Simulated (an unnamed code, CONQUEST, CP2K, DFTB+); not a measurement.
## Rb2S3 (Cmc2_1) (80 atoms) in DFTB+

How near does DFTB+ come to plane waves for Rb2S3 (Cmc2_1) (80 atoms)?

Calculated with DFTB+ 25.1; the method is named at each step.

## 1. Set-up

The cell holds 80 atoms: 32 Rb and 48 S. Cell: a = 15.026 Å, b = 10.375 Å, c = 15.538 Å, α = 90.0°, β = 90.0°, γ = 90.0°. It derives from Rb2S3 (Cmc2_1), repeated 2×1×2. Rb2S3, space group Cmc2_1, structure from the Crystallography Open Database, 2 x 1 x 2 conventional cells; every coordinate displaced by a Gaussian of 0.06 Å. Then every atom was moved at random, 0.03 Å r.m.s. a Cartesian component.

Coordinates:

```cif
data_structure
_symmetry_space_group_name_H-M 'P 1'
_symmetry_Int_Tables_number 1
_cell_length_a 15.0260
_cell_length_b 10.3750
_cell_length_c 15.5380
_cell_angle_alpha 90.000
_cell_angle_beta 90.000
_cell_angle_gamma 90.000
_cell_volume 2422.29
loop_
_atom_site_label
_atom_site_type_symbol
_atom_site_fract_x
_atom_site_fract_y
_atom_site_fract_z
_atom_site_occupancy
Rb1 Rb 0.25538 0.92938 0.16057 1
Rb2 Rb 0.25204 0.08304 0.41337 1
Rb3 Rb 0.00312 0.43391 0.15912 1
Rb4 Rb 0.00179 0.56563 0.40477 1
Rb5 Rb 0.25415 0.40375 0.01709 1
Rb6 Rb 0.24884 0.61465 0.26958 1
Rb7 Rb 0.99970 0.90306 0.02604 1
Rb8 Rb 0.99548 0.09188 0.27048 1
S9 S 0.11247 0.15120 0.07335 1
S10 S 0.38660 0.85332 0.32922 1
S11 S 0.10542 0.83361 0.31637 1
S12 S 0.39152 0.15480 0.07245 1
S13 S 0.36071 0.65379 0.07827 1
S14 S 0.14718 0.33854 0.33220 1
S15 S 0.36932 0.35474 0.32423 1
S16 S 0.13642 0.66296 0.06928 1
S17 S 0.25663 0.71279 0.00047 1
S18 S 0.25196 0.29533 0.24425 1
S19 S 0.00883 0.20101 0.00048 1
S20 S 0.01378 0.78876 0.24559 1
Rb21 Rb 0.25174 0.92984 0.65400 1
Rb22 Rb 0.25202 0.06823 0.91410 1
Rb23 Rb 0.99939 0.41593 0.66209 1
Rb24 Rb 0.98840 0.56453 0.91345 1
Rb25 Rb 0.25305 0.38869 0.52510 1
Rb26 Rb 0.24779 0.59489 0.77606 1
Rb27 Rb 0.00148 0.89525 0.52640 1
Rb28 Rb 0.00899 0.10724 0.77286 1
S29 S 0.11252 0.15288 0.57509 1
S30 S 0.38884 0.85034 0.82130 1
S31 S 0.11015 0.83392 0.82984 1
S32 S 0.37975 0.17393 0.56841 1
S33 S 0.36003 0.66304 0.57400 1
S34 S 0.14187 0.34135 0.82384 1
S35 S 0.36121 0.33842 0.82445 1
S36 S 0.13012 0.67556 0.57803 1
S37 S 0.24678 0.71042 0.49773 1
S38 S 0.25004 0.30233 0.74398 1
S39 S 0.99920 0.20609 0.50263 1
S40 S 0.99969 0.79659 0.74005 1
Rb41 Rb 0.75082 0.93406 0.15897 1
Rb42 Rb 0.75262 0.06356 0.41475 1
Rb43 Rb 0.50168 0.42841 0.15343 1
Rb44 Rb 0.49956 0.56678 0.40916 1
Rb45 Rb 0.75209 0.39013 0.02124 1
Rb46 Rb 0.75852 0.61557 0.26171 1
Rb47 Rb 0.50184 0.89130 0.02179 1
Rb48 Rb 0.49693 0.10809 0.27040 1
S49 S 0.60717 0.17241 0.07021 1
S50 S 0.89095 0.83557 0.32605 1
S51 S 0.60962 0.85093 0.32471 1
S52 S 0.88742 0.16116 0.07805 1
S53 S 0.85520 0.66824 0.06782 1
S54 S 0.63623 0.33175 0.32954 1
S55 S 0.86321 0.33903 0.33151 1
S56 S 0.63877 0.65987 0.08580 1
S57 S 0.74425 0.70400 0.00263 1
S58 S 0.74856 0.29518 0.24770 1
S59 S 0.49546 0.21692 0.99315 1
S60 S 0.49470 0.80669 0.25732 1
Rb61 Rb 0.74874 0.93289 0.65985 1
Rb62 Rb 0.75105 0.07404 0.90971 1
Rb63 Rb 0.50140 0.43878 0.65004 1
Rb64 Rb 0.50330 0.56907 0.90044 1
Rb65 Rb 0.74940 0.39445 0.52316 1
Rb66 Rb 0.74467 0.61086 0.77495 1
Rb67 Rb 0.50446 0.88869 0.52138 1
Rb68 Rb 0.49813 0.09518 0.77220 1
S69 S 0.61069 0.15589 0.57405 1
S70 S 0.89132 0.84108 0.82199 1
S71 S 0.61544 0.83624 0.82633 1
S72 S 0.89131 0.16114 0.57763 1
S73 S 0.86381 0.66589 0.57305 1
S74 S 0.63688 0.33597 0.82564 1
S75 S 0.85971 0.33663 0.82881 1
S76 S 0.63729 0.65557 0.57901 1
S77 S 0.74528 0.70234 0.50975 1
S78 S 0.75711 0.29664 0.74707 1
S79 S 0.49795 0.21385 0.49676 1
S80 S 0.50478 0.79327 0.75255 1
```

The yardstick, on the same geometry:

* method: Kohn-Sham DFT, PBE, PAW, plane waves (unnamed code); cutoff 420 eV, Γ point, fermi-dirac smearing of 0.05 eV; PAW set soft_2
* r.m.s. force component: 0.7484 eV/Å
* longest force: 6.631 eV/Å
* pressure: 1.256 GPa
* gap (highest filled to lowest empty level): 1.134 eV
* SCF cycles: 8
* time: 26 s on 4 threads of Intel Xeon Platinum 8259CL at 2.50GHz (Skylake/Cascade Lake), shared host
* CPU time: 84 s

## 2. GFN1-xTB

Method: GFN1-xTB tight binding, diagonalisation.

The input, dftb_in.hsd:

```
Geometry = GenFormat {
  <<< geo.gen
}
Driver = {}
Hamiltonian = xTB {
  Method = "GFN1-xTB"
  SccTolerance = 1e-06
  MaxSccIterations = 300
  Mixer = Broyden { MixingParameter = 0.05 }
  Filling = Fermi { Temperature [K] = 580 }
  KPointsAndWeights = { 0.0 0.0 0.0 1.0 }
}
Analysis {
  PrintForces = Yes
  MullikenAnalysis = Yes
}
ParserOptions { ParserVersion = 14 }
```

The input, geo.gen:

```
80 F
Rb S
1 1 0.25538 0.92938 0.16057
2 1 0.25204 0.08304 0.41337
3 1 0.00312 0.43391 0.15912
4 1 0.00179 0.56563 0.40477
5 1 0.25415 0.40375 0.01709
6 1 0.24884 0.61465 0.26958
7 1 0.99970 0.90306 0.02604
8 1 0.99548 0.09188 0.27048
9 2 0.11247 0.15120 0.07335
10 2 0.38660 0.85332 0.32922
11 2 0.10542 0.83361 0.31637
12 2 0.39152 0.15480 0.07245
13 2 0.36071 0.65379 0.07827
14 2 0.14718 0.33854 0.33220
15 2 0.36932 0.35474 0.32423
16 2 0.13642 0.66296 0.06928
17 2 0.25663 0.71279 0.00047
18 2 0.25196 0.29533 0.24425
19 2 0.00883 0.20101 0.00048
20 2 0.01378 0.78876 0.24559
21 1 0.25174 0.92984 0.65400
22 1 0.25202 0.06823 0.91410
23 1 0.99939 0.41593 0.66209
24 1 0.98840 0.56453 0.91345
25 1 0.25305 0.38869 0.52510
26 1 0.24779 0.59489 0.77606
27 1 0.00148 0.89525 0.52640
28 1 0.00899 0.10724 0.77286
29 2 0.11252 0.15288 0.57509
30 2 0.38884 0.85034 0.82130
31 2 0.11015 0.83392 0.82984
32 2 0.37975 0.17393 0.56841
33 2 0.36003 0.66304 0.57400
34 2 0.14187 0.34135 0.82384
35 2 0.36121 0.33842 0.82445
36 2 0.13012 0.67556 0.57803
37 2 0.24678 0.71042 0.49773
38 2 0.25004 0.30233 0.74398
39 2 0.99920 0.20609 0.50263
40 2 0.99969 0.79659 0.74005
41 1 0.75082 0.93406 0.15897
42 1 0.75262 0.06356 0.41475
43 1 0.50168 0.42841 0.15343
44 1 0.49956 0.56678 0.40916
45 1 0.75209 0.39013 0.02124
46 1 0.75852 0.61557 0.26171
47 1 0.50184 0.89130 0.02179
48 1 0.49693 0.10809 0.27040
49 2 0.60717 0.17241 0.07021
50 2 0.89095 0.83557 0.32605
51 2 0.60962 0.85093 0.32471
52 2 0.88742 0.16116 0.07805
53 2 0.85520 0.66824 0.06782
54 2 0.63623 0.33175 0.32954
55 2 0.86321 0.33903 0.33151
56 2 0.63877 0.65987 0.08580
[... 24 atom lines left out ...]
0.0 0.0 0.0
15.02600 0.00000 0.00000
0.00000 10.37500 0.00000
0.00000 0.00000 15.53800
```

On the command line:

```bash
> OMP_NUM_THREADS=1 dftb+ > output.txt
```

The program printed:

```text
Reading input file 'dftb_in.hsd'
Parser version: 14
--------------------------------------------------------------------------------
Processed input in HSD format written to 'dftb_pin.hsd'
Starting initialization...
--------------------------------------------------------------------------------
WARNING!
-> Dipole printed for extended system : value printed is not well defined
Mode:                        Static calculation
Self consistent charges:     Yes
SCC-tolerance:                 0.100000E-05
Max. scc iterations:                    300
Shell resolved Hubbard:      Yes
Spin polarisation:           No
Nr. of up electrons:           160.000000
Nr. of down electrons:         160.000000
Periodic boundaries:         Yes
Electronic solver:           Relatively robust
Mixer:                       Broyden mixer
Mixing parameter:                  0.050000
Nr. of chrg. vec. in memory:            300
Max. SCC-cycles:                        300
tblite library version:      0.3.0
-> parametrization:          GFN1-xTB
-> repulsion:                Yes
-> dispersion:               Yes
-> halogen bonding:          Yes
-> electrostatics:           Yes
   -> isotropic:             Yes
   -> anisotropic:           No
   -> third-order:           Yes
Electronic temperature:              0.183675E-02 H      0.499806E-01 eV
Initial charges:             Set automatically (system chrg:   0.000E+00)
Included shells:            Rb:  s, p
                             S:  s, p, d
K-points and weights:           1:  0.000000  0.000000  0.000000     1.000000
K-points in absolute space:     1:  0.000000  0.000000  0.000000
Extra options:
                             Mulliken analysis
                             Force calculation
Force type                   original
--------------------------------------------------------------------------------
***  Geometry step: 0
 iSCC Total electronic   Diff electronic      SCC error
    1   -0.19147770E+03    0.00000000E+00    0.11212928E+01
    2   -0.19171304E+03   -0.19147770E+03    0.10610368E+01
    3   -0.19197797E+03   -0.23534112E+00    0.47852173E+00
    4   -0.19202160E+03   -0.26492092E+00    0.38602016E+00
    5   -0.19207178E+03   -0.43636265E-01    0.25645341E+00
    6   -0.19218497E+03   -0.50175194E-01    0.12897922E+00
    7   -0.19224550E+03   -0.11319319E+00    0.16947907E+00
    8   -0.19228332E+03   -0.60525625E-01    0.70235781E-01
    9   -0.19229375E+03   -0.37819775E-01    0.27464538E-01
   10   -0.19229674E+03   -0.10438755E-01    0.29672328E-01
   11   -0.19229664E+03   -0.29889381E-02    0.30757695E-01
   12   -0.19229710E+03    0.10760096E-03    0.11636791E-01
   13   -0.19229702E+03   -0.46725932E-03    0.11449587E-01
   14   -0.19229728E+03    0.86066508E-04    0.11541733E-01
   15   -0.19229732E+03   -0.26440140E-03    0.11532677E-01
   16   -0.19229692E+03   -0.41172424E-04    0.11615806E-01
   17   -0.19229669E+03    0.40432319E-03    0.23665736E-01
   18   -0.19229663E+03    0.22750752E-03    0.10268940E-01
   19   -0.19229584E+03    0.63219670E-04    0.23356489E-01
>> Charges saved for restart in charges.bin
   20   -0.19229631E+03    0.79141515E-03    0.52620853E-02
   21   -0.19229632E+03   -0.47680727E-03    0.43538424E-02
   22   -0.19229633E+03   -0.68698294E-05    0.46875251E-02
   23   -0.19229631E+03   -0.96457799E-05    0.33945476E-02
   24   -0.19229635E+03    0.19929743E-04    0.67075487E-02
[...]
>> Charges saved for restart in charges.bin
[...]
43   -0.19229640E+03   -0.17995407E-06    0.90481709E-05
   44   -0.19229640E+03    0.30390817E-06    0.22151080E-04
   45   -0.19229640E+03    0.38136761E-07    0.34830986E-05
   46   -0.19229640E+03   -0.91297267E-07    0.21476307E-05
   47   -0.19229640E+03   -0.57594775E-07    0.40977577E-05
   48   -0.19229640E+03    0.89656851E-07    0.18502951E-05
   49   -0.19229640E+03   -0.17724687E-07    0.14938188E-05
>> Charges saved for restart in charges.bin
   50   -0.19229640E+03   -0.20970901E-07    0.39048585E-06
Total Energy:                     -192.3903321704 H        -5235.2073 eV
Extrapolated to 0K:               -192.3932971737 H        -5235.2880 eV
Total Mermin free energy:         -192.3962621769 H        -5235.3687 eV
Force related energy:             -192.3962621769 H        -5235.3687 eV
Volume:                              0.163464E+05 au^3   0.242229E+04 A^3
Pressure:                           -0.943598E-04 au    -0.277616E+10 Pa
```

detailed.out:

```text
Fermi distribution function
Calculation with static geometry
********************************************************************************
 iSCC Total electronic   Diff electronic      SCC error
   50   -0.19229640E+03   -0.20970901E-07    0.39048585E-06
********************************************************************************
 Total charge:    -0.00000000
 Atomic gross charges (e)
 Atom           Charge
    1       0.46690375
    2       0.44370390
    3       0.41476126
    4       0.42862417
    5       0.39564363
    6       0.40913030
    7       0.34040938
    8       0.36364286
    9      -0.31468254
   10      -0.31864278
   11      -0.27183031
   12      -0.34229929
[...]
76      -0.30490455
   77      -0.11163342
   78      -0.12921814
   79      -0.13774079
   80      -0.13119068
Fermi level:                        -0.3444044754 H           -9.3717 eV
Band energy:                      -181.3570945684 H        -4934.9776 eV
TS:                                  0.0059300065 H            0.1614 eV
Band free energy (E-TS):          -181.3630245749 H        -4935.1390 eV
Extrapolated E(0K):               -181.3600595716 H        -4935.0583 eV
Input / Output electrons (q):    320.0000000000    320.0000000000
Energy H0:                        -192.7680835024 H        -5245.4864 eV
Energy SCC:                          0.4716787334 H           12.8350 eV
Total Electronic energy:          -192.2964047690 H        -5232.6514 eV
Repulsive energy:                    0.3454600538 H            9.4004 eV
Halogen correction energy:           0.0000000000 H            0.0000 eV
Total energy:                     -192.3903321704 H        -5235.2073 eV
Extrapolated to 0:                -192.3932971737 H        -5235.2880 eV
Total Mermin free energy:         -192.3962621769 H        -5235.3687 eV
Force related energy:             -192.3962621769 H        -5235.3687 eV
Non-constrained calculation
SCC converged
Total Forces
    1     -0.001155372123      0.014304589640     -0.007239589937
    2     -0.000294587194     -0.021797064733     -0.016028471956
    3      0.001428369701      0.002814929356      0.000897109168
    4      0.000332339505     -0.001969193453      0.002380062545
    5     -0.000707114265     -0.001579260993      0.008779357929
    6      0.000280401584     -0.013605902582      0.013970510595
    7     -0.002322799826     -0.005264061214      0.005879937529
    8      0.002460966254      0.007013776744      0.010648934229
    9      0.022325182995     -0.005169874782      0.017757475294
   10     -0.009457066889      0.002636292362      0.008506505223
   11      0.107445064556      0.032686385757      0.081389625995
[...]
76     -0.014857162898     -0.005675276357      0.016695579650
   77      0.012721817247      0.011076511567     -0.024483827838
   78     -0.028187535601      0.000342975698      0.004964850575
   79      0.002154293049     -0.006247611750      0.010380411039
   80     -0.009762318808     -0.001518783901     -0.005739833271
Total stress tensor
     -0.000106414305      0.000003998667      0.000023222141
      0.000003998667     -0.000040595822     -0.000001308515
      0.000023222141     -0.000001308515     -0.000136069419
Total lattice derivs
      0.061260552222     -0.002301951190     -0.013368514677
     -0.003333890948      0.033846791851      0.001090975558
     -0.012928002416      0.000728463857      0.075751230761
Maximal derivative component:        0.126578E+00 au
Volume:                              0.163464E+05 au^3
Pressure:                           -0.943598E-04 au    -0.277616E+10 Pa
Warning: dipole moment is not defined absolutely!
Dipole moment:   -3.64631113    0.37176012    5.70529615 au
Dipole moment:   -9.26799920    0.94492004   14.50141753 Debye
```

Banners, paths, timers and routine set-up lines are dropped from the logs unmarked, and long logs keep their key lines alone; longer cuts are marked.

Numbers from this run, and their distance from the reference:

| Item | Value |
| --- | --- |
| r.m.s. force component | 0.8702 eV/Å |
| r.m.s. difference of force components | 312.3 meV/Å |
| longest difference of force vectors | 1396 meV/Å |
| force difference over r.m.s. force | 41.73 % |
| slope of forces against the reference's | 1.089 |
| correlation of force components | 0.9365 |
| pressure | -2.776 GPa |
| pressure difference | -4.032 GPa |

Length of the force difference by element (eV/Å):

```csv
element,atoms,mean,most
Rb,32,0.63,1.4
S,48,0.36,1.0
```

Local excerpt of 10 atoms (numbers count through the whole input) about S20, picked at random; x, y, z are measured from there.

```csv
atom,x,y,z,distance (Å),bonds,Mulliken charge (e),Fx,Fy,Fz (eV/Å)
S20,0.00,0.00,0.00,0.00,5,-0.09,-6.51,-1.51,-3.35
S11,1.38,0.47,1.10,1.82,7,-0.27,5.53,1.68,4.19
S50,-1.85,0.49,1.25,2.28,7,-0.40,1.27,-0.41,-1.17
Rb8,-0.27,3.14,0.39,3.18,8,0.36,0.13,0.36,0.55
Rb4,-0.18,-2.31,2.47,3.39,7,0.43,0.02,-0.10,0.12
S16,1.84,-1.31,-2.74,3.55,7,-0.37,0.83,0.29,-0.47
Rb7,-0.21,1.19,-3.41,3.62,8,0.34,-0.12,-0.27,0.30
S53,-2.38,-1.25,-2.76,3.86,7,-0.34,1.54,-0.23,0.85
Rb3,-0.16,-3.68,-1.34,3.92,7,0.41,0.07,0.14,0.05
Rb6,3.53,-1.81,0.37,3.98,8,0.41,0.01,-0.70,0.72
```

Forces lie 42 % from the reference's.

Further runs of this program without a result: DFTB+ GFN2-xTB (cut off at its time limit).

## 3. Summary of results

| Property | Result |
| --- | --- |
| force difference from the reference | DFTB+ GFN1-xTB, 42 % |

Tight binding differs by 42 % (DFTB+ GFN1-xTB); it is another model, with fitted parameters of its own, and the xTB methods hold dispersion. DFTB+ GFN1-xTB: its pressure misses by -4.0 GPa. Periodic xTB results under one method name differ between programs and library versions (DFTB+ here holds tblite 0.3). The electronic-structure runs sample only Γ, in a cell whose shortest periodic width is 10 Å.

[Also dropped from logs without a mark: logging warnings of Python, and SIESTA's first energy breakdown and zero terms.]

[Logs are printed without paths, hosts, clocks, repeated set-up lines and the standing remarks that a program may print on its own settings, such as how far it seeks lower states.]

[Hosts, paths, dates, database ids (printed as entryN), source tags and the programs' standing remarks are cut or masked in the printed files.]
